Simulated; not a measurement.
## Ir_W (−2) in a 56-atom cell of Na2WO4 (Fd-3m)

One charge state (−2) of a substitutional impurity in Na2WO4 (Fd-3m), run in a cell of 56 host atoms with 1 W taken out and 1 Ir put in.

Main program and level: unnamed code; plane-wave PAW DFT, PBEsol; relaxation and single points of a defect supercell at fixed charge in a uniform background.

### 1. The structure

The cell holds 56 atoms: 16 Na, 7 W, 1 Ir and 32 O. Its edges and angles: a = 9.109 Å, b = 9.109 Å, c = 9.109 Å, α = 90.0°, β = 90.0°, γ = 90.0°. It derives from Na2WO4 (space group Fd-3m). Nearest the centre at fractional (0.500, 0.500, 0.500): Ir24 at 0.00 Å, O53 at 1.79 Å, O42 at 1.79 Å, O47 at 1.79 Å, O52 at 1.79 Å, O32 at 3.75 Å, O25 at 3.75 Å, O26 at 3.75 Å. The cell carries charge −2.

Known beforehand: the electronic dielectric constant, 2.87, and the static one, 6.09, from a response run on this crystal (DFPT, PBEsol) at that run's own cell.

The cell's shortest repeat is 9.1 Å.

Spin is on, and the cell's moment is fixed at 1 μB.

### 2. Relaxation, PBEsol

Each atom starts 0.05 Å or so off its site in a random direction: a symmetric start keeps its symmetry, and would miss off-centre moves and Jahn–Teller distortions. Forces are taken at one point at (¼, ¼, ¼). The cell holds 2 electrons more than the neutral one, with a uniform background that keeps it neutral on the whole. The electron count is odd, so at least one spin is unpaired; this run locks the moment at 1 μB.

The input, qm2_M1.relax/input.yaml:

```yaml
crystal:
  lattice:
    - [9.1091061, 0.0, 0.0]
    - [0.0, 9.1091061, 0.0]
    - [0.0, 0.0, 9.1091061]
  atoms:
    - { symbol: Na, position: [0.125, 0.375, 0.375] }
    - { symbol: Na, position: [0.125, 0.875, 0.875] }
    - { symbol: Na, position: [0.625, 0.375, 0.875] }
    - { symbol: Na, position: [0.625, 0.875, 0.375] }
    - { symbol: Na, position: [0.375, 0.125, 0.375] }
    - { symbol: Na, position: [0.375, 0.625, 0.875] }
    - { symbol: Na, position: [0.875, 0.125, 0.875] }
    - { symbol: Na, position: [0.875, 0.625, 0.375] }
    - { symbol: Na, position: [0.375, 0.375, 0.125] }
    - { symbol: Na, position: [0.375, 0.875, 0.625] }
    - { symbol: Na, position: [0.875, 0.375, 0.625] }
    - { symbol: Na, position: [0.875, 0.875, 0.125] }
    - { symbol: Na, position: [0.125, 0.125, 0.125] }
    - { symbol: Na, position: [0.125, 0.625, 0.625] }
    - { symbol: Na, position: [0.625, 0.125, 0.625] }
    - { symbol: Na, position: [0.625, 0.625, 0.125] }
    - { symbol: W, position: [0.25, 0.25, 0.75] }
    - { symbol: W, position: [0.25, 0.75, 0.25] }
    - { symbol: W, position: [0.75, 0.25, 0.25] }
    - { symbol: W, position: [0.75, 0.75, 0.75] }
    - { symbol: W, position: [0.0, 0.0, 0.5] }
    - { symbol: W, position: [0.0, 0.5, 0.0] }
    - { symbol: W, position: [0.5, 0.0, 0.0] }
    - { symbol: Ir, position: [0.5, 0.5, 0.5] }
    - { symbol: O, position: [0.36328797, 0.13671203, 0.63671203] }
    - { symbol: O, position: [0.36328797, 0.63671203, 0.13671203] }
    - { symbol: O, position: [0.86328797, 0.13671203, 0.13671203] }
    - { symbol: O, position: [0.86328797, 0.63671203, 0.63671203] }
    - { symbol: O, position: [0.13671203, 0.36328797, 0.63671203] }
    - { symbol: O, position: [0.13671203, 0.86328797, 0.13671203] }
    - { symbol: O, position: [0.63671203, 0.36328797, 0.13671203] }
    - { symbol: O, position: [0.63671203, 0.86328797, 0.63671203] }
    - { symbol: O, position: [0.13671203, 0.13671203, 0.86328797] }
    - { symbol: O, position: [0.13671203, 0.63671203, 0.36328797] }
    - { symbol: O, position: [0.63671203, 0.13671203, 0.36328797] }
    - { symbol: O, position: [0.63671203, 0.63671203, 0.86328797] }
    - { symbol: O, position: [0.36328797, 0.36328797, 0.86328797] }
    - { symbol: O, position: [0.36328797, 0.86328797, 0.36328797] }
    - { symbol: O, position: [0.86328797, 0.36328797, 0.36328797] }
    - { symbol: O, position: [0.86328797, 0.86328797, 0.86328797] }
    - { symbol: O, position: [0.38671203, 0.11328797, 0.11328797] }
    - { symbol: O, position: [0.38671203, 0.61328797, 0.61328797] }
    - { symbol: O, position: [0.88671203, 0.11328797, 0.61328797] }
    - { symbol: O, position: [0.88671203, 0.61328797, 0.11328797] }
    - { symbol: O, position: [0.11328797, 0.38671203, 0.11328797] }
    - { symbol: O, position: [0.11328797, 0.88671203, 0.61328797] }
    - { symbol: O, position: [0.61328797, 0.38671203, 0.61328797] }
    - { symbol: O, position: [0.61328797, 0.88671203, 0.11328797] }
    - { symbol: O, position: [0.11328797, 0.11328797, 0.38671203] }
    - { symbol: O, position: [0.11328797, 0.61328797, 0.88671203] }
    - { symbol: O, position: [0.61328797, 0.11328797, 0.88671203] }
    - { symbol: O, position: [0.61328797, 0.61328797, 0.38671203] }
    - { symbol: O, position: [0.38671203, 0.38671203, 0.38671203] }
    - { symbol: O, position: [0.38671203, 0.88671203, 0.88671203] }
    - { symbol: O, position: [0.88671203, 0.38671203, 0.88671203] }
    - { symbol: O, position: [0.88671203, 0.88671203, 0.38671203] }
  host:
    repeats: [1, 1, 1]
    atoms:
      - { symbol: Na, position: [0.125, 0.375, 0.375] }
      - { symbol: Na, position: [0.125, 0.875, 0.875] }
      # ... 54 more atoms of the perfect host
total_charge: -2
basis:
  ecutwfc: 420
  xc_grid: 2
hamiltonian:
  xc: pbesol
kpoints:
  mp_grid: { grid: [1, 1, 1], shift: [0.25, 0.25, 0.25] }
magnetization:
  spin_polarized: true
  initial_magnetization: 1
  spin_locking: { lock_magnetization: hard }
scf:
  occupations: { method: fixed }
  max_iter: 60
output:
  forces: true
  charged_corrections:
    epsilon: 2.87
    static_epsilon: 6.09
    defect_position: [0.5, 0.5, 0.5]
relax:
  f_tol: 0.02
  max_steps: 80
  random_displacement: { amplitude: 0.05, seed: 9294 }
checkpoint:
  write: "../qm2_M1.relax.run"
  compress: false
  write_wavefunctions: true
  write_every: 100000
```

Started as:

```
$ dft run input.yaml --threads 4 --pin off --max-ram 7536MiB --backend cpu --events-out ev --progress --plain --runs-dir out
```

Numbers of over 12 decimals in the logs are rounded to 6 here.

The log of the run:

```text
[... repeated set-up lines and file paths are left out, and long positions are rounded to six places ...]
Engine: dft, aarch64-unknown-linux-gnu
Pseudopotentials: kind: paw
Pseudopotential: Na, paw, valence charge 9, recommended cutoff 420 eV (normal), Na.paw
Pseudopotential: W, paw, valence charge 14, recommended cutoff 420 eV (normal), W.paw
Pseudopotential: Ir, paw, valence charge 17, recommended cutoff 420 eV (normal), Ir.paw
Pseudopotential: O, paw, valence charge 6, recommended cutoff 420 eV (normal), O.paw
Functional definition: PBEsol
  exchange = pbesol_x
  correlation = pbesol_c
Crystal: 56 atoms, lattice volume = 755.835 Å³
Basis set: ecut = 420 eV, 14771 PW (Γ), exchange–correlation on 128×128×128 points (8 copies of the dense FFT grid, shifted against one another)
Bands: 283, of which v1, the nominal top of the filled ones, is band 227 counted from 1 (226 counted from 0)
Symmetry: 1 space group operations
k-points: 1
Non-local potential: Na, projectors of the file, l = 0: 3, l = 1: 2, l = 2: 1
Non-local potential: W, projectors of the file, l = 0: 3, l = 1: 2, l = 2: 2, l = 3: 1
Non-local potential: Ir, projectors of the file, l = 0: 3, l = 1: 2, l = 2: 2, l = 3: 1
Non-local potential: O, projectors of the file, l = 0: 2, l = 1: 2, l = 2: 1
PAW form: soft (Blöchl's): semilocal exchange-correlation on the pseudo side does not see the compensation charge
PAW frozen core: Na, regenerated for the run's functional, and the local potential with it (the file was generated under x = pbe(κ = 0.804, μ = 0.219515), c = pbe(β = 0.066725))
PAW frozen core: W, regenerated for the run's functional, and the local potential with it (the file was generated under x = pbe(κ = 0.804, μ = 0.219515), c = pbe(β = 0.066725))
PAW frozen core: Ir, regenerated for the run's functional, and the local potential with it (the file was generated under x = pbe(κ = 0.804, μ = 0.219515), c = pbe(β = 0.066725))
PAW frozen core: O, regenerated for the run's functional, and the local potential with it (the file was generated under x = pbe(κ = 0.804, μ = 0.219515), c = pbe(β = 0.066725))
PAW one-centre angular grid: Na, 110 points (default); XC on 64 Gauss nodes
PAW one-centre angular grid: W, 590 points (default); XC on 64 Gauss nodes
PAW one-centre angular grid: Ir, 590 points (default); XC on 64 Gauss nodes
PAW one-centre angular grid: O, 110 points (default); XC on 64 Gauss nodes
Initial density: superposition of atomic densities (chi_scale 0.1, normalization cell, long waves kept (reshape's long-wave potential 0.19 eV rms))
Starting moments: Σ|m| = 1 μB on 56 of 56 sites
Initial wavefunctions: pseudopotential atomic-orbital guess
Functional: x = pbesol(κ = 0.804, μ = 0.123457), c = pbesol(β = 0.046)
SCF iter   1: F=—  HF=-125220.358665 eV  |F-HF|=—  |Δ(HF+E_count)|=         —  Δρ=5.72e-2 (↑5.37e-2 ↓5.72e-2)  dr2=1.95e2  dr2_m=3.30e-1  M=1.000 μB ∫|m|=1.050 μB  β_m=0.30  ethr=3.10e-3  ⟨swp⟩=5.0  Hψ=1450  notcnv=0  defer=100
preconditioner: auto → Resta (q_TF=auto, 2.505 Å⁻¹)  ε∞=3.8  [insulator: Δε(μ)=0.049 eV  Ē_g=12.974 eV  n_scr=202 (ndim 8)  ℏωp=21.8 eV  f_vac=0.000  ε∞_Penn≈3.8]
spin=Collinear: Resta preconditioning applied to the charge; magnetization (m = ρ↑ − ρ↓) channel mixes plain (no charge-response kernel on spin).
SCF iter   2: F=—  HF=-125184.347221 eV  |F-HF|=—  |Δ(HF+E_count)|=    3.60e1  Δρ=3.21e-2 (↑3.10e-2 ↓3.21e-2)  dr2=5.34e1  dr2_m=1.19e-1  M=1.000 μB ∫|m|=1.009 μB  β_m=0.41  ethr=3.10e-3  ⟨swp⟩=3.0  Hψ=981  notcnv=0  defer=104
SCF iter   3: F=—  HF=-125172.623014 eV  |F-HF|=—  |Δ(HF+E_count)|=    1.17e1  Δρ=3.48e-2 (↑3.48e-2 ↓3.05e-2)  dr2=1.02e2  dr2_m=1.38e-1  M=1.000 μB ∫|m|=1.047 μB  β_m=0.34  ethr=3.10e-3  ⟨swp⟩=3.0  Hψ=1073  notcnv=0  defer=84
SCF iter   4: F=—  HF=-125170.905931 eV  |F-HF|=—  |Δ(HF+E_count)|=    1.72e0  Δρ=1.57e-2 (↑1.57e-2 ↓1.39e-2)  dr2=1.26e1  dr2_m=6.43e-2  M=1.000 μB ∫|m|=1.025 μB  β_m=0.38  ethr=3.10e-3  ⟨swp⟩=3.0  Hψ=1029  notcnv=0  defer=96
SCF iter   5: F=—  HF=-125168.818776 eV  |F-HF|=—  |Δ(HF+E_count)|=    2.09e0  Δρ=8.37e-3 (↑8.37e-3 ↓8.31e-3)  dr2=4.81e0  dr2_m=1.45e-2  M=1.000 μB ∫|m|=1.038 μB  β_m=0.53  ethr=2.78e-3  ⟨swp⟩=2.0  Hψ=636  notcnv=0  defer=85
SCF iter   6: F=—  HF=-125168.103172 eV  |F-HF|=—  |Δ(HF+E_count)|=   7.16e-1  Δρ=9.25e-3 (↑9.25e-3 ↓4.82e-3)  dr2=1.98e0  dr2_m=1.31e-1  M=1.000 μB ∫|m|=1.098 μB  β_m=0.55  ethr=1.06e-3  ⟨swp⟩=2.0  Hψ=690  notcnv=0  defer=103
SCF iter   7: F=—  HF=-125167.969437 eV  |F-HF|=—  |Δ(HF+E_count)|=   1.34e-1  Δρ=6.49e-3 (↑6.49e-3 ↓2.58e-3)  dr2=1.11e0  dr2_m=6.08e-2  M=1.000 μB ∫|m|=1.089 μB  β_m=0.49  ethr=4.38e-4  ⟨swp⟩=2.0  Hψ=623  notcnv=0  defer=97
SCF iter   8: F=—  HF=-125167.911544 eV  |F-HF|=—  |Δ(HF+E_count)|=   5.79e-2  Δρ=7.45e-3 (↑7.45e-3 ↓1.57e-3)  dr2=8.34e-1  dr2_m=9.96e-2  M=1.000 μB ∫|m|=1.102 μB  β_m=0.44  ethr=2.45e-4  ⟨swp⟩=3.0  Hψ=671  notcnv=0  defer=109
SCF iter   9: F=—  HF=-125167.870576 eV  |F-HF|=—  |Δ(HF+E_count)|=   4.10e-2  Δρ=5.12e-3 (↑5.12e-3 ↓1.32e-3)  dr2=6.40e-1  dr2_m=4.04e-2  M=1.000 μB ∫|m|=1.069 μB  β_m=0.41  ethr=1.84e-4  ⟨swp⟩=2.5  Hψ=643  notcnv=0  defer=109
SCF iter  10: F=—  HF=-125167.861761 eV  |F-HF|=—  |Δ(HF+E_count)|=   8.81e-3  Δρ=4.95e-3 (↑4.95e-3 ↓9.63e-4)  dr2=4.68e-1  dr2_m=4.26e-2  M=1.000 μB ∫|m|=1.079 μB  β_m=0.41  ethr=1.41e-4  ⟨swp⟩=1.5  Hψ=547  notcnv=0  defer=107
SCF iter  11: F=—  HF=-125167.891512 eV  |F-HF|=—  |Δ(HF+E_count)|=   2.98e-2  Δρ=6.41e-3 (↑6.41e-3 ↓7.94e-4)  dr2=7.19e-1  dr2_m=7.25e-2  M=1.000 μB ∫|m|=1.105 μB  β_m=0.30  ethr=1.03e-4  ⟨swp⟩=2.0  Hψ=490  notcnv=0  defer=109
SCF iter  12: F=—  HF=-125167.869194 eV  |F-HF|=—  |Δ(HF+E_count)|=   2.23e-2  Δρ=4.78e-3 (↑4.78e-3 ↓4.17e-4)  dr2=4.03e-1  dr2_m=4.01e-2  M=1.000 μB ∫|m|=1.096 μB  β_m=0.65  ethr=1.03e-4  ⟨swp⟩=1.0  Hψ=485  notcnv=0  defer=106
SCF iter  13: F=—  HF=-125167.855792 eV  |F-HF|=—  |Δ(HF+E_count)|=   1.34e-2  Δρ=4.63e-3 (↑4.63e-3 ↓5.70e-4)  dr2=3.42e-1  dr2_m=3.65e-2  M=1.000 μB ∫|m|=1.089 μB  β_m=0.49  ethr=8.89e-5  ⟨swp⟩=2.0  Hψ=490  notcnv=0  defer=109
SCF iter  14: F=—  HF=-125167.851427 eV  |F-HF|=—  |Δ(HF+E_count)|=   4.37e-3  Δρ=3.07e-3 (↑3.07e-3 ↓2.49e-4)  dr2=1.46e-1  dr2_m=1.63e-2  M=1.000 μB ∫|m|=1.077 μB  β_m=0.66  ethr=7.55e-5  ⟨swp⟩=1.0  Hψ=547  notcnv=0  defer=94
SCF iter  15: F=—  HF=-125167.854511 eV  |F-HF|=—  |Δ(HF+E_count)|=   3.08e-3  Δρ=5.32e-3 (↑5.32e-3 ↓2.62e-4)  dr2=5.27e-1  dr2_m=4.80e-2  M=1.000 μB ∫|m|=1.084 μB  β_m=0.38  ethr=3.22e-5  ⟨swp⟩=2.0  Hψ=491  notcnv=0  defer=102  recentre
[...]
relax step   9: F+E_penalty+E_count = -125171.05029875 eV  Δ(F+E_penalty+E_count) = -3.871e-3 eV  max|allowed force component| = 2.707e-2 eV/Å  Δτ_max = 0.0237 Å  (9 SCF iters, accepted)
relax step  10: F+E_penalty+E_count = -125171.05126366 eV  Δ(F+E_penalty+E_count) = -9.649e-4 eV  max|allowed force component| = 2.221e-2 eV/Å  Δτ_max = 0.0114 Å  (9 SCF iters, accepted)
SCF iter   1: F=—  HF=-125171.050211 eV  |F-HF|=—  |Δ(HF+E_count)|=         —  Δρ=5.01e-4 (↑3.42e-4 ↓5.01e-4)  dr2=2.36e-3  dr2_m=2.06e-4  M=1.000 μB ∫|m|=1.081 μB  β_m=0.30  ethr=5.91e-6  ⟨swp⟩=5.0  Hψ=992  notcnv=0  defer=108
SCF iter   2: F=—  HF=-125171.049918 eV  |F-HF|=—  |Δ(HF+E_count)|=   2.92e-4  Δρ=3.19e-4 (↑2.26e-4 ↓3.19e-4)  dr2=7.85e-4  dr2_m=9.65e-5  M=1.000 μB ∫|m|=1.081 μB  β_m=0.48  ethr=5.22e-7  ⟨swp⟩=2.0  Hψ=612  notcnv=0  defer=91
SCF iter   3: F=—  HF=-125171.049799 eV  |F-HF|=—  |Δ(HF+E_count)|=   1.20e-4  Δρ=1.35e-4 (↑9.09e-5 ↓1.35e-4)  dr2=2.63e-4  dr2_m=1.81e-5  M=1.000 μB ∫|m|=1.081 μB  β_m=0.48  ethr=1.73e-7  ⟨swp⟩=2.0  Hψ=881  notcnv=0  defer=90
SCF iter   4: F=—  HF=-125171.049747 eV  |F-HF|=—  |Δ(HF+E_count)|=   5.12e-5  Δρ=2.94e-5 (↑2.94e-5 ↓2.67e-5)  dr2=1.51e-5  dr2_m=1.11e-6  M=1.000 μB ∫|m|=1.081 μB  β_m=0.58  ethr=5.81e-8  ⟨swp⟩=2.0  Hψ=809  notcnv=0  defer=90
SCF iter   5: F=—  HF=-125171.051564 eV  |F-HF|=—  |Δ(HF+E_count)|=   1.82e-3  Δρ=1.46e-5 (↑1.18e-5 ↓1.46e-5)  dr2=4.39e-6  dr2_m=1.54e-7  M=1.000 μB ∫|m|=1.081 μB  β_m=0.55  ethr=3.34e-9  ⟨swp⟩=2.0  Hψ=929  notcnv=0  defer=90
SCF iter   6: F=—  HF=-125171.051564 eV  |F-HF|=—  |Δ(HF+E_count)|=   2.65e-7  Δρ=6.78e-6 (↑5.48e-6 ↓6.78e-6)  dr2=6.25e-7  dr2_m=5.09e-8  M=1.000 μB ∫|m|=1.081 μB  β_m=0.71  ethr=9.70e-10  ⟨swp⟩=2.0  Hψ=729  notcnv=0  defer=90
iter 7 did not close the SCF: its close was put off for a magnetic moment that had not settled (scf_convergence_deferred on its scf_iter line)
SCF iter   7: F=-125171.051564 eV  HF=-125171.051564 eV  |F-HF|=3.75e-8  |Δ(HF+E_count)|=   2.41e-7  Δρ=1.98e-6 (↑1.73e-6 ↓1.98e-6)  dr2=8.77e-8  dr2_m=4.06e-9  M=1.000 μB ∫|m|=1.081 μB  β_m=0.71  ethr=2.21e-11  ⟨swp⟩=2.0  Hψ=1837  notcnv=0
iter 8 did not close the SCF: its close was put off for a magnetic moment that had not settled (scf_convergence_deferred on its scf_iter line)
SCF iter   8: F=-125171.051564 eV  HF=-125171.051564 eV  |F-HF|=3.71e-8  |Δ(HF+E_count)|=   1.53e-8  Δρ=1.33e-6 (↑1.24e-6 ↓1.33e-6)  dr2=4.82e-8  dr2_m=9.63e-10  M=1.000 μB ∫|m|=1.081 μB  β_m=0.61  ethr=1.94e-11  ⟨swp⟩=2.0  Hψ=1580  notcnv=0
SCF iter   9: F=-125171.051564 eV  HF=-125171.051564 eV  |F-HF|=1.50e-9  |Δ(HF+E_count)|=   4.32e-9  Δρ=3.83e-7 (↑3.61e-7 ↓3.83e-7)  dr2=3.54e-9  dr2_m=2.18e-10  M=1.000 μB ∫|m|=1.081 μB  ethr=1.06e-11  ⟨swp⟩=1.0  Hψ=1249  notcnv=0
SCF 11 converged in 9 iterations: F = -125171.051564 eV  dr2 = 3.54e-9
relax step  11: F+E_penalty+E_count = -125171.05156436 eV  Δ(F+E_penalty+E_count) = -3.007e-4 eV  max|allowed force component| = 5.261e-3 eV/Å  Δτ_max = 0.0118 Å  (9 SCF iters, accepted)
NSCF: frozen V_eff on 1 k-points
the band table was solved once a step of the walk had ended and its energy, with any forces and stress, was formed, with the checks that follow a solve (2237 applications of the Hamiltonian). They found nothing against the state; [...]
SCF converged after 9 iterations
Stability checked in part: among states of this total moment the steps that led to this state did not find it unstable. No probe was made; neither looks for a lower state of another moment (fixed_total_moment; see scf.lower_state_search)
Magnetization: 1.0000 μB (227.0000 up, 226.0000 down)
Absolute magnetization: 1.0849 μB (∫|ρ↑−ρ↓|, with the PAW one-centre terms)
Spin contamination: 0.0024 ħ² per cell (⟨S²⟩ above its minimum at these occupations)
Per-site moments (μB) at R_I (Å): [(0.00279662, 0.919380), (0.000514639, 0.973014), (3.127522719264188e-5, 0.937396), [... 53 left out ...]
Free energy (F): -125171.051564 eV
Harris-Foulkes:  -125171.051564 eV  (|F-HF|=1.50e-9)
Internal energy: -125171.051564 eV  (E = F + TS)
E sigma→0 (E₀):  -125171.051564 eV
Fermi energy:    8.283914 (↑ 8.230970, ↓ 8.283914) eV
--- Per-component energies (eV) ---
  E_band       = -5870.385042
  E_kinetic    = 11287.565750
  E_local      = -41090.447228  (includes V_loc(G=0)·N_el)
  E_nonlocal   = 3502.232546
  E_hartree    = 14529.347430
  E_xc         = -5065.911250
  E_vxc        = -5749.723348  (∫ρ·V_xc dr)
  E_paw        = -77065.738372  (= ΣΔE_a)
  E_vpaw       = -2878.786137  (= ΣTr[D̂ρ^β])
  E_aug_tail   = 0.078230  (compensation charges beyond the density's cutoff)
  E_ewald      = -31272.000815
  E_core_change = 3.822143  (= ΣΔE_core)
  E_smearing   = -0.000000  (= −TS)
  E_closure    = 0.000000  (closes the sum)
  E_deformation_potential = -28.416462  (in the stress; not in F)
  Σ components = -125171.051564   (vs F -125171.051564, Δ=0.00e0)
--- Forces (eV/Å), atoms counted from 1 ---
  atom   1  Na     0.00143827    -0.00008601     0.00004129
  atom   2  Na    -0.00011910    -0.00028045    -0.00048280
  [... 21 atoms left out ...]
  atom  24  Ir    -0.00302712    -0.00376165    -0.00332392
  atom  25  O      0.00045635     0.00000941     0.00005254
  atom  26  O      0.00032054    -0.00029451     0.00054112
  [... 5 atoms left out ...]
  atom  32  O     -0.00091388     0.00199546    -0.00114467
  [... 1 atom left out ...]
  atom  34  O      0.00031476    -0.00055015     0.00042525
  atom  35  O     -0.00025398     0.00070368     0.00060401
  [... 6 atoms left out ...]
  atom  42  O     -0.00418837     0.00165236     0.00149214
  [... 4 atoms left out ...]
  atom  47  O      0.00078551    -0.00526222     0.00125345
  [... 4 atoms left out ...]
  atom  52  O      0.00123880     0.00187982    -0.00437612
  atom  53  O      0.00186993     0.00036178     0.00178730
  [... 3 atoms left out ...]
  max |Σ_I F_I| component: 1.12e-4 eV/Å
--- Charged-cell corrections in eV (Makov–Payne, q = -2.000 e, ε = 6.090) ---
  F (periodic)     = -125171.051564  (uncorrected; the corrections below are reported, never added to it)
  E_corr1          = +1.472969  (monopole, q²α_M/2εL)
  F Makov-Payne    = -125169.578595  (F + E_corr1; no measured alignment; for a localised charge, not one spread in a band: unchecked)
  no potential alignment in this run, which stands beside a crystal: run the host's input off dft write-host-input, and read the two finished runs by dft place-levels (neither reads a slab, a wire or a sheet, whose cell leaves a vacuum)
--- Band table (eV) ---
  k-point 0 ↑: bands = ["-85.0653", "-68.7375", "-68.7374", "-68.7373", [... 275 left out ...] "14.6358", "14.6362", "14.8077", "14.8384"]
  k-point 0 ↓: bands = ["-84.9236", "-68.7364", "-68.7364", "-68.7363", [... 275 left out ...] "14.6449", "14.6664", "14.8082", "14.8680"]
--- Relaxed structure (11 steps of the walk, 10 accepted, 0 SCFs on fresh bases) ---
  F+E_penalty+E_count = -125171.05156436 eV   max|allowed force component| = 5.261e-3 eV/Å
  atoms:
    - { symbol: Na, position: [0.146199, 0.385261, 0.384231] }
    - { symbol: Na, position: [0.121168, 0.872735, 0.871808] }
    [... 21 atoms left out ...]
    - { symbol: Ir, position: [0.526846, 0.527387, 0.526413] }
    - { symbol: O, position: [0.357796, 0.129343, 0.643494] }
    - { symbol: O, position: [0.357712, 0.644482, 0.128290] }
    [... 5 atoms left out ...]
    - { symbol: O, position: [0.633715, 0.869237, 0.633291] }
    [... 1 atom left out ...]
    - { symbol: O, position: [0.128725, 0.644484, 0.357283] }
    - { symbol: O, position: [0.643920, 0.129323, 0.357361] }
    [... 6 atoms left out ...]
    - { symbol: O, position: [0.371064, 0.619922, 0.618971] }
    [... 4 atoms left out ...]
    - { symbol: O, position: [0.619428, 0.371648, 0.618976] }
    [... 4 atoms left out ...]
    - { symbol: O, position: [0.619409, 0.619915, 0.370633] }
    - { symbol: O, position: [0.390722, 0.391531, 0.390276] }
    [... 3 atoms left out ...]
```

Elapsed: 4.7 min, on 4 threads of Arm Neoverse V1, shared host; peak memory 2.5 GiB; 19 min of CPU time.

Relaxation path:

```tsv
step	energy less that of the first step (eV)	largest force component (eV/Å)
1	0.0000	4.2189
2	-2.2311	1.1926
3	-2.8182	0.7787
4	-2.8141	1.4610
5	-3.0267	0.8519
6	-3.1347	0.3942
7	-3.1715	0.5685
8	-3.1968	0.0775
9	-3.2007	0.0271
10	-3.2017	0.0222
11	-3.2020	0.0053
```

Relaxation step 4 was tried and not accepted.

The atoms that moved most (Å, from the sites as typed, ahead of the random displacement, the mean shift of all atoms taken out):

```tsv
atom	dx	dy	dz	length
Ir24	0.245	0.245	0.245	0.424
Na5	0.089	0.195	0.089	0.233
Na1	0.193	0.089	0.088	0.230
Na9	0.088	0.089	0.193	0.230
W20	-0.107	-0.107	-0.107	0.186
O40	-0.095	-0.095	-0.095	0.164
O52	0.056	0.056	-0.142	0.163
O42	-0.142	0.056	0.056	0.163
```

The largest force component ends at 0.0053 eV/Å, within the tolerance of 0.02 eV/Å. The energy fell by 3.20 eV, counted from the randomly displaced start.

Neighbours of Ir24 at the end:

```tsv
atom	distance (Å)
O47	1.853
O52	1.853
O42	1.853
O53	2.146
W20	3.335
O28	3.404
O36	3.404
O32	3.405
```

(Continued in part 2 of 2.)

[Logs are printed without paths, hosts, clocks, repeated set-up lines and the standing remarks that a program may print on its own settings, such as how far it seeks lower states.]

[Hosts, paths, dates, database ids (printed as entryN), source tags and the programs' standing remarks are cut or masked in the printed files.]

[A defect's name tells the site on which it was built; relaxed atoms can leave that site.]

[For some hosts the program warned that the k-mesh of the response run may be too coarse for force constants and the static dielectric constant; such warnings are not shown here.]
